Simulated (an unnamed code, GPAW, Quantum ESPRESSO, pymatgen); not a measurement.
**SiNi: is the PBE cell converged?**

A determination of SiNi (Kristallografiya 47 40 2002; from the Crystallography Open Database) has the symmetry Pnma by its coordinates and, in the standard setting, a = 5.1752 Å, b = 3.3321 Å, c = 5.6094 Å; the temperature isn't stated. Of 1 other database entry left by a screen for date, conditions and known doubts (one for each paper, copies merged, outliers from papers on other subjects dropped), 1 agrees within 0.3 % on the edges; its volume differs by +0.5 %. The paper may order the axes otherwise. The database also has entries of this formula in Pmmn and P2_13, which weren't examined. The runs start from another database entry of the same phase, not among these (a = 5.1731 Å, b = 3.3381 Å, c = 5.6049 Å). The calculations give a static lattice, without the thermal and zero-point expansion that the measured cell holds, so a cell somewhat smaller than measured can be the better one. Measured, SiNi is antiferromagnetic below 700 K (arxiv:2303.11387), and the spin runs start from parallel moments. The base settings aren't converged: a denser mesh moves the PBE edges by up to 0.57 %. Before PBE is judged against this, how far do numerical settings move its result?

Program: the unnamed code. Level of theory: plane-wave DFT, scalar-relativistic, without spin-orbit coupling; levels PBE, program as each step says. Results are calculated unless marked as measured.

**1. Set-up**

The structure is orthorhombic, space group Pnma (No. 62). The conventional cell has a = 5.173 Å, b = 3.338 Å, c = 5.605 Å, α = 90.00°, β = 90.00°, γ = 90.00°. Nearest to Si lie 6 Ni at 2.28 to 2.40 Å. Nearest to Ni lie 6 Si at 2.28 to 2.40 Å. Farther neighbours are not listed.

**2. PBE, the base run**

The work starts with PBE at the base settings of this series. The cutoff is 420 eV.

input.yaml

```yaml
crystal:
  lattice:
    - [5.1731, 0.0, 0.0]
    - [0.0, 3.3381, 0.0]
    - [0.0, 0.0, 5.6049]
  atoms:
    - { symbol: Si, position: [0.32128, 0.75, 0.0825] }
    - { symbol: Si, position: [0.17872, 0.25, 0.5825] }
    - { symbol: Si, position: [0.82128, 0.75, 0.4175] }
    - { symbol: Si, position: [0.67872, 0.25, 0.9175] }
    - { symbol: Ni, position: [0.00779, 0.25, 0.18752], spin: 1.0 }
    - { symbol: Ni, position: [0.49221, 0.75, 0.68752], spin: 1.0 }
    - { symbol: Ni, position: [0.50779, 0.25, 0.31248], spin: 1.0 }
    - { symbol: Ni, position: [0.99221, 0.75, 0.81248], spin: 1.0 }
magnetization:
  spin_polarized: true
kpoints:
  mp_grid: { grid: [7, 10, 6] }
scf:
  occupations: { method: fermi_dirac, width: 0.05 }
hamiltonian:
  xc: pbe
  pseudopotentials: { kind: paw, paw: { folder: soft_1 } }
relax:
  f_tol: 0.01
  max_steps: 60
  cell: { stress_tol: 0.02 }
output:
  forces: true
  stress: true
  write_density: true
  write_potential: true
  elf: true
  volumetric_format: npy
```

Started as:

```bash
dft run input.yaml --threads 4 --pin off --max-ram 16384MiB --backend cpu --events-out ev --progress --plain --runs-dir out
```

Numbers of over 12 decimals in the logs are rounded to 6 here.

Output:

```text
Engine: dft, x86_64-unknown-linux-gnu
Pseudopotentials: kind: paw
Pseudopotential: Si, paw, valence charge 4, recommended cutoff 420 eV (normal), soft_1/Si.paw
Pseudopotential: Ni, paw, valence charge 18, recommended cutoff 420 eV (normal), soft_1/Ni.paw
Functional definition: PBE
  parameter kappa = 0.804
  parameter beta = 0.066725
  exchange = pbe_x(kappa = kappa, mu = beta*pi^2/3)
  correlation = pbe_c(beta = beta)
Crystal: 8 atoms, lattice volume = 96.787 Å³
Basis set: ecut = 420 eV, 1905 PW (Γ), exchange–correlation on 72×48×80 points (8 copies of the dense FFT grid, shifted against one another)
Bands: 56, of which v1, the nominal top of the filled ones, is band 44 counted from 1 (43 counted from 0)
Symmetry: 8 space group operations
Space group: Pnma (ITA 62), of the structure as read, at distance tolerance 4.6e-5 Å
Magnetic group: BNS 62.441 (UNI 539), of the structure as read, at distance tolerance 4.6e-5 Å
k-points: 96 of 420
Non-local potential: Si, projectors of the file, l = 0: 2, l = 1: 2, l = 2: 1
Non-local potential: Ni, projectors of the file, l = 0: 3, l = 1: 2, l = 2: 3, l = 3: 1
PAW form: soft (Blöchl's): semilocal exchange-correlation on the pseudo side does not see the compensation charge
PAW one-centre angular grid: Si, 110 points (default); XC on 64 Gauss nodes
PAW one-centre angular grid: Ni, 590 points (default); XC on 64 Gauss nodes
Initial density: superposition of atomic densities (chi_scale 0.1, normalization cell)
Starting moments: Σ|m| = 4 μB on 4 of 8 sites
Initial wavefunctions: pseudopotential atomic-orbital guess
Functional: x = pbe(κ = 0.804, μ = 0.219515), c = pbe(β = 0.066725)
SCF iter   1: F=—  HF=-25900.425300 eV  |F-HF|=—  |Δ(HF+E_count)|=         —  Δρ=7.09e-2 (↑7.09e-2 ↓2.76e-2)  dr2=2.86e0  dr2_m=1.38e0  M=1.594 μB ∫|m|=2.534 μB  β_m=0.30  ethr=3.10e-3  ⟨swp⟩=6.6  Hψ=43185  notcnv=0  defer=29
Mixer restart at iter 1: flushing history
preconditioner: auto → Kerker (q_TF=auto, 2.685 Å⁻¹)  [metal: Δε(μ)=0.007 eV  Ē_g=7.750 eV  σ=0.050 eV  W_gap=0.04  n_scr=38 (ndim 8)  ℏωp=28.2 eV  f_vac=0.000  D(μ)=3.00/eV (n_scr^D=20)]
spin=Collinear: Kerker preconditioning applied to the charge; magnetization (m = ρ↑ − ρ↓) channel mixes plain (no charge-response kernel on spin).
SCF iter   2: F=—  HF=-25900.414845 eV  |F-HF|=—  |Δ(HF+E_count)|=   1.05e-2  Δρ=5.09e-2 (↑3.30e-2 ↓5.09e-2)  dr2=1.20e0  dr2_m=1.36e0  M=1.188 μB ∫|m|=2.063 μB  β_m=0.44  ethr=3.10e-3  ⟨swp⟩=2.8  Hψ=17827  notcnv=0  defer=725
SCF iter   3: F=—  HF=-25903.424399 eV  |F-HF|=—  |Δ(HF+E_count)|=    3.01e0  Δρ=4.49e-2 (↑2.87e-2 ↓4.49e-2)  dr2=1.01e0  dr2_m=1.09e0  M=0.797 μB ∫|m|=1.589 μB  β_m=0.23  ethr=1.37e-3  ⟨swp⟩=2.2  Hψ=15609  notcnv=0  defer=723
SCF iter   4: F=—  HF=-25905.064387 eV  |F-HF|=—  |Δ(HF+E_count)|=    1.64e0  Δρ=3.30e-2 (↑2.46e-2 ↓3.30e-2)  dr2=5.55e-1  dr2_m=6.73e-1  M=0.485 μB ∫|m|=1.146 μB  β_m=0.41  ethr=1.15e-3  ⟨swp⟩=2.4  Hψ=16224  notcnv=0  defer=709
SCF iter   5: F=—  HF=-25906.235915 eV  |F-HF|=—  |Δ(HF+E_count)|=    1.17e0  Δρ=1.91e-2 (↑1.91e-2 ↓6.78e-3)  dr2=3.05e-1  dr2_m=4.24e-2  M=0.093 μB ∫|m|=0.304 μB  β_m=0.83  ethr=6.30e-4  ⟨swp⟩=3.0  Hψ=19174  notcnv=0  defer=709
SCF iter   6: F=—  HF=-25906.161706 eV  |F-HF|=—  |Δ(HF+E_count)|=   7.42e-2  Δρ=1.44e-2 (↑8.90e-3 ↓1.44e-2)  dr2=3.41e-1  dr2_m=8.43e-3  M=-0.058 μB ∫|m|=0.115 μB  β_m=0.92  ethr=3.47e-4  ⟨swp⟩=2.3  Hψ=15631  notcnv=0  defer=747
SCF iter   7: F=—  HF=-25906.186686 eV  |F-HF|=—  |Δ(HF+E_count)|=         —  Δρ=1.47e-3 (↑6.13e-4 ↓1.47e-3)  dr2=1.41e-3  dr2_m=8.17e-4  M=-0.002 μB ∫|m|=0.010 μB  β_m=0.92  ethr=3.47e-4  ⟨swp⟩=2.2  Hψ=16017  notcnv=0  defer=747
Mixer restart at iter 7: flushing history
SCF iter   8: F=—  HF=-25906.188422 eV  |F-HF|=—  |Δ(HF+E_count)|=   1.74e-3  Δρ=1.58e-3 (↑1.58e-3 ↓1.22e-3)  dr2=3.68e-3  dr2_m=3.46e-5  M=-0.000 μB ∫|m|=0.003 μB  β_m=0.92  ethr=1.60e-6  ⟨swp⟩=2.0  Hψ=22326  notcnv=0  defer=750
SCF iter   9: F=—  HF=-25906.187897 eV  |F-HF|=—  |Δ(HF+E_count)|=   5.25e-4  Δρ=1.11e-3 (↑8.98e-4 ↓1.11e-3)  dr2=2.43e-3  dr2_m=1.10e-5  M=-0.000 μB ∫|m|=0.002 μB  β_m=0.71  ethr=1.60e-6  ⟨swp⟩=2.0  Hψ=20751  notcnv=0  defer=740
SCF iter  10: F=—  HF=-25906.187501 eV  |F-HF|=—  |Δ(HF+E_count)|=   3.96e-4  Δρ=4.91e-4 (↑3.82e-4 ↓4.91e-4)  dr2=4.62e-4  dr2_m=2.91e-6  M=-0.000 μB ∫|m|=0.001 μB  β_m=0.60  ethr=1.60e-6  ⟨swp⟩=2.2  Hψ=13726  notcnv=0  defer=740
SCF iter  11: F=—  HF=-25906.187406 eV  |F-HF|=—  |Δ(HF+E_count)|=   9.46e-5  Δρ=6.81e-5 (↑5.01e-5 ↓6.81e-5)  dr2=7.31e-6  dr2_m=8.70e-8  M=-0.000 μB ∫|m|=0.000 μB  β_m=0.80  ethr=5.25e-7  ⟨swp⟩=2.0  Hψ=13883  notcnv=0  defer=740
SCF iter  12: F=—  HF=-25906.187402 eV  |F-HF|=—  |Δ(HF+E_count)|=   4.61e-6  Δρ=1.93e-5 (↑1.93e-5 ↓1.65e-5)  dr2=1.12e-6  dr2_m=1.92e-9  M=-0.000 μB ∫|m|=0.000 μB  β_m=0.90  ethr=8.31e-9  ⟨swp⟩=2.9  Hψ=18971  notcnv=0  defer=740
SCF iter  13: F=—  HF=-25906.187402 eV  |F-HF|=—  |Δ(HF+E_count)|=   2.68e-8  Δρ=7.32e-6 (↑6.32e-6 ↓7.32e-6)  dr2=1.00e-7  dr2_m=3.03e-10  M=-0.000 μB ∫|m|=0.000 μB  β_m=0.95  ethr=1.27e-9  ⟨swp⟩=2.0  Hψ=14605  notcnv=0  defer=740
SCF iter  14: F=-25906.187402 eV  HF=-25906.187402 eV  |F-HF|=2.63e-9  |Δ(HF+E_count)|=   6.30e-9  Δρ=1.28e-6 (↑1.13e-6 ↓1.28e-6)  dr2=4.87e-9  dr2_m=2.57e-11  M=-0.000 μB ∫|m|=0.000 μB  ethr=1.14e-10  ⟨swp⟩=6.0  Hψ=62308  notcnv=0
WARN: the starting moments were not kept: the SCF closed with an absolute magnetisation of 6.8e-6 μB, where they sum to 4 μB in size (4 sites). That is at most 0.1 of that sum. Measured as dr2_m measures the in/out step, that magnetisation stands 1.2e-11 eV from none, at or under the dr2_threshold of 1.0e-7 eV: it is no larger than a step whose dr2_m would equal this threshold. The system may hold no moment; this SCF [...]
SCF 1 converged in 14 iterations: F = -25906.187402 eV  dr2 = 4.87e-9
  greatest PAW one-centre occupation: 1.000 electrons in one spin orbital (limit 2), on the Ni atom at site 6 (counted from 0), in its partial waves of l = 1
relax step   1: F+E_penalty+E_count = -25906.18740151 eV  Δ(F+E_penalty+E_count) = +0.000e0 eV  max|allowed force component| = 2.721e-2 eV/Å  Δτ_max = 0.0000 Å  P = +1.762 GPa  Ω = 96.787 Å³  (14 SCF iters, dr2 threshold 1.00e-7 eV, accepted)
[...]
relax step   2: F+E_penalty+E_count = -25906.19210209 eV  Δ(F+E_penalty+E_count) = -4.701e-3 eV  max|allowed force component| = 1.605e-2 eV/Å  Δτ_max = 0.0030 Å  P = +0.753 GPa  Ω = 97.363 Å³  energy of the carried Pulay correction = -1.623e-4 eV  (7 SCF iters, dr2 threshold 8.00e-7 eV, accepted)
[...]
relax step   3: F+E_penalty+E_count = -25906.19315276 eV  Δ(F+E_penalty+E_count) = -1.051e-3 eV  max|allowed force component| = 4.277e-3 eV/Å  Δτ_max = 0.0018 Å  P = +0.008 GPa  Ω = 97.792 Å³  energy of the carried Pulay correction = -2.824e-4 eV  (7 SCF iters, dr2 threshold 8.00e-7 eV, accepted)
[...]
relax step   4: F+E_penalty+E_count = -25906.19315884 eV  Δ(F+E_penalty+E_count) = -6.088e-6 eV  max|allowed force component| = 1.532e-3 eV/Å  Δτ_max = 0.0003 Å  P = -0.004 GPa  Ω = 97.798 Å³  energy of the carried Pulay correction = -2.839e-4 eV  (6 SCF iters, dr2 threshold 3.44e-9 eV, accepted)
[...]
relax step   5: F+E_penalty+E_count = -25906.19342428 eV  Δ(F+E_penalty+E_count) = -2.654e-4 eV  max|allowed force component| = 1.528e-3 eV/Å  Δτ_max = 0.0000 Å  P = -0.006 GPa  Ω = 97.798 Å³  stress off target by 1.28e-2 GPa  SCF on the basis re-selected at this cell (its energy is not comparable with the rows above)  (10 SCF iters)
basis re-selected at this cell: Δ(F+E_penalty+E_count) = -2.654e-4 eV, ΔP = -0.001 GPa vs the last step (what re-selecting the basis moved, of the pressure what is left beyond the Pulay correction that the steps carried, after the strain that the cell walked since its last selection, with what the two solves' SCF thresholds leave and, on support functions, any second-order correction that the steps lacked; it is no m [...]
SCF converged after 10 iterations
Magnetization: -0.0000 μB (44.0000 up, 44.0000 down)
Absolute magnetization: 0.0000 μB (∫|ρ↑−ρ↓|, with the PAW one-centre terms)
Spin contamination: 0.0000 ħ² per cell (⟨S²⟩ above its minimum at these occupations)
Per-site moments (μB) at R_I (Å): [(-1.3465653303972165e-12, 0.943689), (-1.3465451655433721e-12, 0.943689), (-1.3465165994597572e-12, 0.943689), (-1.3463428637120932e-12, 0.943689), (-6.736464631656523e-13, 0.943689), (-6.73409445286582e-13, 0.943689), (-6.736562390120673e-13, 0.943689), (-6.73685019670525e-13, 0.943689)]
Free energy (F): -25906.193424 eV
Harris-Foulkes:  -25906.193424 eV  (|F-HF|=3.64e-12)
Internal energy: -25906.179804 eV  (E = F + TS)
E sigma→0 (E₀):  -25906.186614 eV
Entropy (-TS):   -0.013620 eV (-1.703 meV/atom)
Fermi energy:    14.424917 eV
--- Per-component energies (eV) ---
  E_band       = -1325.935064
  E_kinetic    = 1540.157818
  E_local      = -15086.753663  (includes V_loc(G=0)·N_el)
  E_nonlocal   = -392.070882
  E_hartree    = 7896.362468
  E_xc         = -686.130850
  E_vxc        = -785.598050  (∫ρ·V_xc dr)
  E_paw        = -8667.961703  (= ΣΔE_a)
  E_vpaw       = -2394.399429  (= ΣTr[D̂ρ^β])
  E_aug_tail   = 0.003913  (compensation charges beyond the density's cutoff)
  E_ewald      = -10509.786906
  E_smearing   = -0.013620  (= −TS)
  E_closure    = 0.000000  (closes the sum)
  Σ components = -25906.193424   (vs F -25906.193424, Δ=0.00e0)
--- Forces (eV/Å), atoms counted from 1 ---
  atom   1  Si     0.00000529    -0.00000000    -0.00043818
  atom   2  Si    -0.00000529     0.00000000    -0.00043818
  atom   3  Si     0.00000529    -0.00000000     0.00043818
  atom   4  Si    -0.00000529     0.00000000     0.00043818
  atom   5  Ni     0.00152759     0.00000000    -0.00017439
  atom   6  Ni    -0.00152759     0.00000000    -0.00017439
  atom   7  Ni     0.00152759    -0.00000000     0.00017439
  atom   8  Ni    -0.00152759    -0.00000000     0.00017439
  max |Σ_I F_I| component: 5.42e-20 eV/Å
--- Stress (GPa, compression-positive) ---
       -0.007870       0.000000      -0.000000
        0.000000      -0.012762      -0.000000
       -0.000000      -0.000000       0.003843
  P = ⅓ Tr σ = -0.0056 GPa (-0.056 kbar)
--- Band table (eV; the first three rows and the last of 192) ---
  k-point 0 ↑: bands = [... 40 lower, 12.5484, 13.2642, 13.4445, 13.4974, 14.9698, 15.6139, 17.8353, 18.4506, ... 8 higher]
  k-point 1 ↑: bands = [... 40 lower, 12.7439, 13.1351, 13.4437, 13.8724, 15.1613, 15.9574, 17.3304, 18.3261, ... 8 higher]
  k-point 2 ↑: bands = [... 40 lower, 12.8489, 12.9687, 13.5959, 14.6170, 15.0743, 16.4407, 16.7695, 17.6989, ... 8 higher]
  k-point 95 ↓: bands = [... 40 lower, 12.5819, 12.5819, 12.6074, 12.6074, 16.5852, 16.5852, 17.0963, 17.0963, ... 8 higher]
--- Relaxed structure (4 steps of the walk, 4 accepted, 1 SCFs on fresh bases) ---
  F+E_penalty+E_count = -25906.19342428 eV   max|allowed force component| = 1.528e-3 eV/Å   (the final SCF, on the basis selected at the relaxed cell)
  cell:  # Å, volume = 97.7977 Å³
    - [5.196297, 0, -2.8691005764097773e-18]
    - [0, 3.339501, 0]
    - [-3.1085851463762846e-18, 0, 5.635766]
  atoms:
    - { symbol: Si, position: [0.320633, 0.750000, 0.082088] }
    - { symbol: Si, position: [0.179367, 0.250000, 0.582088] }
    - { symbol: Si, position: [0.820633, 0.750000, 0.417912] }
    - { symbol: Si, position: [0.679367, 0.250000, 0.917912] }
    - { symbol: Ni, position: [0.00768773, 0.250000, 0.188359] }
    - { symbol: Ni, position: [0.492312, 0.750000, 0.688359] }
    - { symbol: Ni, position: [0.507688, 0.250000, 0.311641] }
    - { symbol: Ni, position: [0.992312, 0.750000, 0.811641] }
```

Elapsed: 58 s, on 4 threads of Intel Xeon Platinum 8488C (Sapphire Rapids), shared host; peak memory 1 GiB.

Step by step:

```
step  energy less that of the first step (eV)  largest force component (eV/Å)  pressure (GPa)  volume (Å³)
   1                                   0.0000                          0.0272            1.76        96.79
   2                                  -0.0047                          0.0160            0.75        97.36
   3                                  -0.0058                          0.0043            0.01        97.79
   4                                  -0.0058                          0.0015            0.00        97.80
  5*                                  -0.0060                          0.0015           -0.01        97.80
```

Relaxation steps marked * repeat the geometry before them on a plane-wave basis chosen anew for their cell, so energy and pressure can jump there.

Forces are held to the 8 operations that the run works with; a distortion that breaks them can't arise in this run.

```
conventional cell, symmetrised  before  after  change
                         a (Å)   5.173  5.196  +0.4 %
                         b (Å)   3.338  3.340  +0.0 %
                         c (Å)   5.605  5.636  +0.6 %
              volume (Å³/atom)   12.10  12.22  +1.0 %
```

Final coordinates:

```
Si Ni
1.0
     5.19630    0.00000    0.00000
     0.00000    3.33950    0.00000
     0.00000    0.00000    5.63577
Si Ni
4 4
Cartesian
  1.6661 2.5046 0.4626
  0.9320 0.8349 3.2805
  4.2643 2.5046 2.3553
  3.5302 0.8349 5.1731
  0.0399 0.8349 1.0615
  2.5582 2.5046 3.8794
  2.6381 0.8349 1.7563
  5.1563 2.5046 4.5742
```

Conventional cell: a = 5.1963 Å (+0.41 %), b = 3.3395 Å (+0.22 %), c = 5.6358 Å (+0.47 %); volume 12.225 Å³ an atom; the starting moments died out.

PBE: volume error +1.1 %.

**3. PBE, k-mesh 4×5×3**

This run takes the base input with another k-mesh, to see whether the cell has converged in Brillouin-zone sampling.

input.yaml: that of step 2 with these lines changed.

```diff
@@ -17,3 +17,3 @@
 kpoints:
-  mp_grid: { grid: [7, 10, 6] }
+  mp_grid: { grid: [4, 5, 3] }
 scf:
@@ -30,5 +30 @@
   stress: true
-  write_density: true
-  write_potential: true
-  elf: true
-  volumetric_format: npy
```

Output:

```text
[...]
Crystal: 8 atoms, lattice volume = 96.787 Å³
Basis set: ecut = 420 eV, 1905 PW (Γ), exchange–correlation on 72×48×80 points (8 copies of the dense FFT grid, shifted against one another)
Bands: 56, of which v1, the nominal top of the filled ones, is band 44 counted from 1 (43 counted from 0)
Symmetry: 8 space group operations
[...]
- { symbol: Si, position: [0.179525, 0.250000, 0.581056] }
    - { symbol: Si, position: [0.820475, 0.750000, 0.418944] }
    - { symbol: Si, position: [0.679525, 0.250000, 0.918944] }
    - { symbol: Ni, position: [0.00747982, 0.250000, 0.188839] }
    - { symbol: Ni, position: [0.492520, 0.750000, 0.688839] }
    - { symbol: Ni, position: [0.507480, 0.250000, 0.311161] }
    - { symbol: Ni, position: [0.992520, 0.750000, 0.811161] }
[key lines of the parts left out:]
SCF converged after 11 iterations
Magnetization: -0.0000 μB (44.0000 up, 44.0000 down)
Free energy (F): -25906.210961 eV
Fermi energy:    14.454837 eV
P = ⅓ Tr σ = -0.0109 GPa (-0.109 kbar)
```

The job ended after 13 s (4 threads; peak memory 0.57 GiB; 45 s of CPU time).

Conventional cell: a = 5.2076 Å (+0.63 %), b = 3.3286 Å (-0.10 %), c = 5.6458 Å (+0.65 %); volume 12.233 Å³ an atom; the starting moments died out.

PBE, k-mesh 4×5×3: volume error +1.2 %, against +1.1 % for PBE; the edges move by 0.33 % at most.

**4. PBE, k-mesh 5×8×4**

This run takes the base input with another k-mesh, to see whether the cell has converged in Brillouin-zone sampling.

input.yaml: that of step 3 with these lines changed.

```diff
@@ -17,3 +17,3 @@
 kpoints:
-  mp_grid: { grid: [4, 5, 3] }
+  mp_grid: { grid: [5, 8, 4] }
 scf:
```

Output:

```text
[...]
Crystal: 8 atoms, lattice volume = 96.787 Å³
Basis set: ecut = 420 eV, 1905 PW (Γ), exchange–correlation on 72×48×80 points (8 copies of the dense FFT grid, shifted against one another)
Bands: 56, of which v1, the nominal top of the filled ones, is band 44 counted from 1 (43 counted from 0)
Symmetry: 8 space group operations
[...]
- { symbol: Si, position: [0.178319, 0.25, 0.584878] }
    - { symbol: Si, position: [0.821681, 0.75, 0.415122] }
    - { symbol: Si, position: [0.678319, 0.25, 0.915122] }
    - { symbol: Ni, position: [0.00839531, 0.25, 0.188346] }
    - { symbol: Ni, position: [0.491605, 0.75, 0.688346] }
    - { symbol: Ni, position: [0.508395, 0.25, 0.311654] }
    - { symbol: Ni, position: [0.991605, 0.75, 0.811654] }
[key lines of the parts left out:]
SCF converged after 10 iterations
Magnetization: 0.0000 μB (44.0000 up, 44.0000 down)
Free energy (F): -25906.191165 eV
Fermi energy:    14.443997 eV
P = ⅓ Tr σ = -0.0021 GPa (-0.021 kbar)
```

The job ended after 35 s (4 threads; peak memory 0.74 GiB).

Conventional cell: a = 5.1387 Å (-0.71 %), b = 3.3889 Å (+1.70 %), c = 5.6103 Å (+0.02 %); volume 12.212 Å³ an atom; the starting moments died out.

PBE, k-mesh 5×8×4: volume error +1.0 %, against +1.1 % for PBE; the edges move by 1.48 % at most.

[end of part 1 of 2]

[Logs are printed without paths, hosts, clocks, repeated set-up lines and the standing remarks that a program may print on its own settings, such as how far it seeks lower states.]

[Hosts, paths, dates, database ids (printed as entryN), source tags and the programs' standing remarks are cut or masked in the printed files.]

[Quantum ESPRESSO's closing line is left out.]

[This study's Quantum ESPRESSO runs used version 7.5.]
